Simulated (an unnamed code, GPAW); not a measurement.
**Optical spectrum of BaHfP2 (model structure), level by level**

How far do the settings move the optical read-outs of BaHfP2 (model structure)? The cell was made here by substitution or stacking, whether or not such a phase is known. It was built so: All N replaced by P and Sr replaced by Ba in the R-3m structure of SrHfN2. The cell is first relaxed with the unnamed code.

Main program and level: GPAW 26.7.0; DFT, PBE, plane-wave PAW (GPAW data sets), scalar-relativistic, RPA, optical limit.

## 1. Set-up

It takes space group R-3m (No. 166, trigonal). Conventional cell: a = 3.900 Å, b = 3.900 Å, c = 20.639 Å, α = 90.00°, β = 90.00°, γ = 120.00°. Nearest to Hf lie 6 P at 2.63 Å. Ba has 6 P at 3.06 Å nearest. P has 3 Hf at 2.63 Å and 3 Ba at 3.06 Å nearest. All N replaced by P and Sr replaced by Ba in the R-3m structure of SrHfN2. Farther neighbours are not listed.

## 2. Relaxation

Spectra hang on bond lengths, so the cell is first brought to its minimum.

This step: DFT, PBE, plane-wave PAW, default files, scalar-relativistic, relaxation (unnamed code).

Input file input.yaml:

```yaml
crystal:
  lattice:
    - [1.9497858913, 1.1257094092, 6.87973097]
    - [-1.9497858913, 1.1257094092, 6.87973097]
    - [0.0, -2.2514188185, 6.87973097]
  atoms:
    - { symbol: Hf, position: [0.5, 0.5, 0.5] }
    - { symbol: Ba, position: [0.0, 0.0, 0.0] }
    - { symbol: P, position: [0.767368, 0.767368, 0.767368] }
    - { symbol: P, position: [0.232632, 0.232632, 0.232632] }
kpoints:
  mp_grid: { grid: [7, 7, 7] }
scf:
  occupations: { method: fermi_dirac, width: 0.05 }
hamiltonian:
  xc: pbe
output:
  forces: true
  stress: true
relax:
  f_tol: 0.02
  max_steps: 50
  cell: {}
```

Started as:

```bash
$ dft run input.yaml --threads 1 --pin off --max-ram 4096MiB --backend cpu --events-out ev --progress --plain --runs-dir out
```

Numbers of over 12 decimals in the logs are rounded to 6 here.

The program printed:

```text
[...]
cell:  # Å, volume = 98.1702 Å³
    - [1.982611, 1.144661, 7.209645]
    - [-1.982611, 1.144661, 7.209645]
    - [0, -2.289322, 7.209645]
  atoms:
    - { symbol: Hf, position: [0.500000, 0.500000, 0.5] }
    - { symbol: Ba, position: [0, 0, 0] }
    - { symbol: P, position: [0.768192, 0.768192, 0.768192] }
    - { symbol: P, position: [0.231808, 0.231808, 0.231808] }
[key lines of the parts left out:]
SCF converged after 6 iterations
Free energy (F): -23186.839457 eV
Fermi energy:    10.851679 eV
P = ⅓ Tr σ = 0.0155 GPa (0.155 kbar)
```

Wall time 32 s (1 thread of Arm Neoverse V2, shared host); peak memory 0.44 GiB.

The steps of the relaxation:

```
step  energy less that of the first step (eV)  largest force component (eV/Å)  pressure (GPa)  volume (Å³)
   1                                   0.0000                          0.0354            7.27        90.60
   2                                  -0.1761                          0.0697           -0.87        99.31
   3                                  -0.1797                          0.0196           -0.09        98.25
   4                                  -0.1798                          0.0128            0.02        98.17
   5                                  -0.1798                          0.0001            0.00        98.17
  6*                                  -0.1811                          0.0004            0.02        98.17
```

Relaxation steps marked * repeat the geometry before them on a plane-wave basis chosen anew for their cell, so energy and pressure can jump there.

The run keeps the 12 symmetry operations that it works with, so distortions that break them were not tested.

```
conventional cell, symmetrised  before   after  change
                         a (Å)   3.900   3.965  +1.7 %
                         b (Å)   3.900   3.965  +1.7 %
                         c (Å)  20.639  21.629  +4.8 %
              volume (Å³/atom)   22.65   24.54  +8.4 %
```

The atoms that moved most (Å, as changes of fractional coordinates times the final cell):

```
atom     dx     dy      dz  length
  P4  0.000  0.000  -0.018   0.018
  P3  0.000  0.000   0.018   0.018
```

The relaxed structure:

```xyz
4
Lattice="1.9826 1.1447 7.2096 -1.9826 1.1447 7.2096 0.0000 -2.2893 7.2096" Properties=species:S:1:pos:R:3 pbc="T T T"
Hf    0.0000    0.0000   10.8145
Ba    0.0000    0.0000    0.0000
P     0.0000    0.0000   16.6152
P     0.0000    0.0000    5.0138
```

The relaxation ends with a largest force component of 3.6e-4 eV/Å and a pressure of 0.02 GPa.

## 3. Ground state

First the ground state: is it a metal or has it a gap?

This step: DFT, PBE, plane-wave PAW (GPAW data sets), scalar-relativistic, ground state (GPAW 26.7.0).

Input file gs.py:

```python
from ase import Atoms
from ase.dft.bandgap import bandgap
from gpaw import GPAW, PW, FermiDirac

atoms = Atoms(['Hf', 'Ba', 'P', 'P'],
              cell=[[1.982611029273, 1.144661011432, 7.209644667503],
                    [-1.982611029273, 1.144661011432, 7.209644667503],
                    [0.000000000000, -2.289322022915, 7.209644667495]],
              scaled_positions=[[0.500000000000, 0.500000000000, 0.500000000000],
                                [0.000000000000, 0.000000000000, 0.000000000000],
                                [0.768192299000, 0.768192299000, 0.768192299000],
                                [0.231807701000, 0.231807701000, 0.231807701000]],
              pbc=[True, True, True])
atoms.calc = GPAW(mode=PW(500), xc='PBE', kpts={'size': (7, 7, 7), 'gamma': True},
                  occupations=FermiDirac(0.05), maxiter=150, txt='gs.txt')
print('energy (eV)', atoms.get_potential_energy())
print('Fermi level (eV)', atoms.calc.get_fermi_level())
print('valence electrons', atoms.calc.get_number_of_electrons())
print('gap (eV)', bandgap(atoms.calc, output=None)[0])
print('direct gap (eV)', bandgap(atoms.calc, direct=True, output=None)[0])
atoms.calc.write('gs.gpw')
```

Started as:

```bash
$ OMP_NUM_THREADS=1 python gs.py
```

The program printed:

```text
__  _  _
 | _ |_)|_||  |
 |__||  | ||/\| - 26.7.0

Versions:
  Python: 3.12.14
  ASE:    3.29.0
  Numpy:  2.5.5
  Scipy:  1.18.1
  Libxc:  7.0.0

Input parameters:
  mode=PW(ecut=500.0),
  kpts=MonkhorstPack(size=(7, 7, 7), gamma=True),
  maxiter=150,
  occupations=Occupations(name='fermi-dirac', width=0.05, fixmagmom=False),
  xc=XC(name='PBE')

Diagonalizing LCAO Hamiltonian
Converting LCAO to pw mode

       P

[...]
|          0 |       -54.565 |     2.000 |
|        ... |               |           |
|          5 |        -5.340 |     2.000 |
|          6 |        -4.481 |     2.000 |
[...]
|         20 |        10.352 |     0.000 |
|        ... |               |           |
|         23 |        12.339 |     0.000 |

No gap
No difference between direct/indirect transitions

--- standard output ---
energy (eV) -24.591198
Fermi level (eV) 7.685159
valence electrons 32.0
gap (eV) 0.0
direct gap (eV) 0.0
[key lines of the parts left out:]
Converged in 10 steps
Free energy:     -24.593426
dipole moment: (0.000000, 0.000000, -130.867482)  # |e|*Ang
```

This step gave:

* energy: -24.59 eV
* Fermi energy: 7.685 eV
* electrons: 32

There are states at the Fermi level within the smearing, so the occupations stay smeared and the carriers get a Drude term.

## 4. Bands for the response

The response needs many more empty bands than the density does.

This step: DFT, PBE, plane-wave PAW (GPAW data sets), scalar-relativistic, bands at fixed density (GPAW 26.7.0).

Input file nscf.py:

```python
from ase.dft.bandgap import bandgap
from gpaw import GPAW, FermiDirac

calc = GPAW('gs.gpw').fixed_density(kpts={'size': (9, 9, 9), 'gamma': True}, nbands=69, convergence={'bands': 63},
                                    occupations=FermiDirac(0.05), txt='nscf.txt')
print('gap (eV)', bandgap(calc, output=None)[0])
print('direct gap (eV)', bandgap(calc, direct=True, output=None)[0])
print('top band over the Fermi level (eV)', min(calc.get_eigenvalues(kpt=k)[62] for k in range(len(calc.get_ibz_k_points()))) - calc.get_fermi_level())
calc.write('full.gpw', mode='all')
```

Started as:

```bash
$ OMP_NUM_THREADS=1 python nscf.py
```

The program printed:

```text
Diagonalizing LCAO Hamiltonian
Converting LCAO to pw mode
convergence criteria:
- Maximum integral of absolute [eigenst]ate change: 4e-08 eV^2 / valence electron
maximum number of iterations: 150

SCF iterations
|iter     |      energy | eigst |  dens |
|iter:   1||             | +3.60 |       |
|iter:   2||             | +2.38 |       |
|iter:   3||             | +1.28 |       |
[...]
|iter:  18||             | -6.90 |       |
|iter:  19||             | -7.23 |       |
|iter:  20||             | -7.51c|       |
SCF steps: 20
  __  _  _
 | _ |_)|_||  |
 |__||  | ||/\| - 26.7.0

Versions:
  Python: 3.12.14
  ASE:    3.29.0
  Numpy:  2.5.5
  Scipy:  1.18.1
  Libxc:  7.0.0

Input parameters:
  mode=PW(ecut=500.0),
  convergence={'bands': 63},
  gpts=array([40, 40, 40]),
  kpts=MonkhorstPack(size=(9, 9, 9), gamma=True),
  maxiter=150,
  nbands=69,
  occupations=Occupations(name='fermi-dirac', width=0.05, fixmagmom=False),
  parallel={},
  xc=XC(name='PBE')

--- standard output ---
gap (eV) 0.0
direct gap (eV) 0.0
top band over the Fermi level (eV) 25.881033
```

## 5. Dielectric function, RPA

Transitions between filled and empty bands, summed over the zone, give the optical response, so mesh, band count and broadening shape it.

The induced potential is part of this response.

This step: DFT, PBE, plane-wave PAW (GPAW data sets), scalar-relativistic, RPA, optical limit (GPAW 26.7.0).

Input file df.py:

```python
from gpaw.response.df import DielectricFunction

df = DielectricFunction('full.gpw', frequencies={'type': 'nonlinear', 'domega0': 0.03, 'omega2': 8},
                        ecut=60,
                        eta=0.1,
                        nbands=63,
                        rate=0.1,
                        txt='df.txt')
for direction in ['x', 'z']:
    df.get_dielectric_function(xc='RPA', direction=direction, filename=f'df_{direction}.csv')
```

Started as:

```bash
$ OMP_NUM_THREADS=1 python df.py
```

The program printed:

```text
Using integrator: PointIntegrator
NonLinearFrequencyDescriptor(from 0.000 to 91.912 eV, 533 points)
Nonperiodic BCs:  [False False False]
Using integrator: PointIntegrator
NonLinearFrequencyDescriptor(from 0.000 to 91.912 eV, 533 points)
Nonperiodic BCs:  [False False False]
Using integrator: PointIntegrator

Calculating chi0 body with:
    Ground state adapter containing:
    Number of spins: 1
    Number of kpoints: 729
    Number of irreducible kpoints: 85
    Number of completely occupied states: 13
    Number of partially occupied states: 17

[...]
Integral kind: spectral function wings

Calculating drude chi0 with:
    Number of frequency points:533
    Plasma frequency decay rate: 0.1 eV

    Ground state adapter containing:
    Number of spins: 1
    Number of kpoints: 729
    Number of irreducible kpoints: 85
    Number of completely occupied states: 13
    Number of partially occupied states: 17

Symmetries of q_c:
    Direct symmetries (Uq -> q): 12
    Indirect symmetries (TUq -> q): 0
In total 12 allowed symmetries.

85 groups of equivalent kpoints. 88.340192% reduction.

Integral kind: intraband
Plasma frequency:
[[1.81-0.j 0.  -0.j 0.  -0.j]
 [0.  +0.j 1.81-0.j 0.  -0.j]
 [0.  -0.j 0.  -0.j 2.45-0.j]]
```

Sum at mesh points, not converged in k. Table of Im ε by photon energy; read off at these points:

```
photon energy (eV)  E ∥ x  E ∥ z
              0.50   10.2   14.8
              1.00   21.3   14.2
              1.08   21.9   16.0
              1.50   18.1   6.64
              2.00   12.0   4.99
              2.50   6.35   4.73
              3.00   8.22   5.50
              3.50   8.74   5.93
              4.00   8.55   6.04
              4.16   9.25   6.31
              4.50   7.95   6.39
              5.00   8.22   7.13
              5.50   8.32   8.87
              6.00   5.71   8.03
              6.50   5.24   8.98
              6.82   5.18   9.14
              7.00   4.64   8.71
              7.50   3.88   5.73
              8.00   3.66   3.75
              8.50   2.59   2.72
              9.00   2.09   2.05
              9.50   1.72   1.47
             10.00   1.38   1.45
             10.50   1.26   1.13
             11.00   1.29  0.986
             11.50   1.22   1.15
             12.00   1.21   1.20
             12.50   1.24   1.39
             13.00   1.13   1.28
             13.50   1.11   1.56
             14.00  0.982   1.45
             14.50   1.07   1.32
             15.00  0.950   1.21
             15.50  0.961   1.15
             16.00  0.909  0.976
             16.50  0.875  0.814
             17.00  0.833  0.769
             17.50  0.773  0.580
             18.00  0.719  0.548
             18.50  0.660  0.557
             19.00  0.726  0.467
             19.50  0.612  0.401
             20.00  0.507  0.342
             20.50  0.494  0.337
             21.00  0.521  0.289
             21.50  0.509  0.287
```

The most distinct maxima of the Im ε (E ∥ x) lie at 1.04 and 4.16 eV, the highest at 1.04 eV.

## 6. ALDA kernel

The adiabatic LDA kernel adds short-range exchange and correlation to the response; in crystals it binds no excitons.

This step: DFT, PBE, plane-wave PAW (GPAW data sets), scalar-relativistic, linear-response TDDFT with the ALDA kernel, optical limit (GPAW 26.7.0).

Changes to df.py since step 5:

```diff
@@ -9,2 +9,2 @@
 for direction in ['x', 'z']:
-    df.get_dielectric_function(xc='RPA', direction=direction, filename=f'df_{direction}.csv')
+    df.get_dielectric_function(xc='ALDA', direction=direction, filename=f'df_{direction}.csv')
```

Started as:

```bash
$ OMP_NUM_THREADS=1 python df.py
```

The program printed:

```text
Using integrator: PointIntegrator
NonLinearFrequencyDescriptor(from 0.000 to 91.912 eV, 533 points)
Nonperiodic BCs:  [False False False]
Using integrator: PointIntegrator
NonLinearFrequencyDescriptor(from 0.000 to 91.912 eV, 533 points)
Nonperiodic BCs:  [False False False]
Using integrator: PointIntegrator

Calculating chi0 body with:
    Ground state adapter containing:
    Number of spins: 1
    Number of kpoints: 729
    Number of irreducible kpoints: 85
    Number of completely occupied states: 13
    Number of partially occupied states: 17

[...]
Integral kind: spectral function wings

Calculating drude chi0 with:
    Number of frequency points:533
    Plasma frequency decay rate: 0.1 eV

    Ground state adapter containing:
    Number of spins: 1
    Number of kpoints: 729
    Number of irreducible kpoints: 85
    Number of completely occupied states: 13
    Number of partially occupied states: 17

Symmetries of q_c:
    Direct symmetries (Uq -> q): 12
    Indirect symmetries (TUq -> q): 0
In total 12 allowed symmetries.

85 groups of equivalent kpoints. 88.340192% reduction.

Integral kind: intraband
Plasma frequency:
[[1.81-0.j 0.  -0.j 0.  -0.j]
 [0.  +0.j 1.81-0.j 0.  -0.j]
 [0.  -0.j 0.  -0.j 2.45-0.j]]
```

The Im ε, E ∥ x has structure finer than the step of the table below, so its rows give means over 1 eV, whole bins alone (the curve runs from 0.305 to 21.9 eV). Peaks (eV: height): base run 1.0: 22.3, 4.2: 9.27; ALDA kernel 1.0: 22.9, 4.1: 9.99.

The runs together, line E ∥ x. Im ε, E ∥ x against photon energy; means over each step:

```
photon energy (eV)  base run  ALDA kernel
                 1      16.1         16.5
                 2      11.5         11.6
                 3      8.10         8.36
                 4      8.52         9.12
                 5      8.16         8.75
                 6      6.06         6.15
                 7      4.80         4.87
                 8      3.38         3.29
                 9      2.02         1.93
                10      1.41         1.39
                11      1.27         1.29
                12      1.21         1.26
                13      1.14         1.22
                14      1.04         1.13
                15     0.962         1.02
                16     0.917        0.957
                17     0.826        0.830
                18     0.718        0.725
                19     0.664        0.683
                20     0.532        0.534
                21     0.520        0.540
```

## 7. What came out

In words: The carriers' damping of 0.1 eV is typed, not computed; it shapes the response at the lowest energies. Spin-orbit coupling is left out although heavy atoms are present. In this version of GPAW the matrix elements of the optical limit are incomplete, which can lower ε − 1 by up to a tenth where first-row anions or d states rule, and shift it by more in d metals. GPAW's carrier term has the form −ωp²/(ω + i·rate)², which damps like twice the rate and fails at low energy, so the curves leave the lowest energies out. In the base run the sum runs over mesh points 0.21 Å⁻¹ apart with no interpolation, so peaks are partly noise of the mesh, and the Drude plasma energy, a sum over the Fermi surface, isn't converged.

[Machine, clock and banner lines and Python warnings are left out of the logs.]

[Logs are printed without paths, hosts, clocks, repeated set-up lines and the standing remarks that a program may print on its own settings, such as how far it seeks lower states.]

[Hosts, paths, dates, database ids (printed as entryN), source tags and the programs' standing remarks are cut or masked in the printed files.]
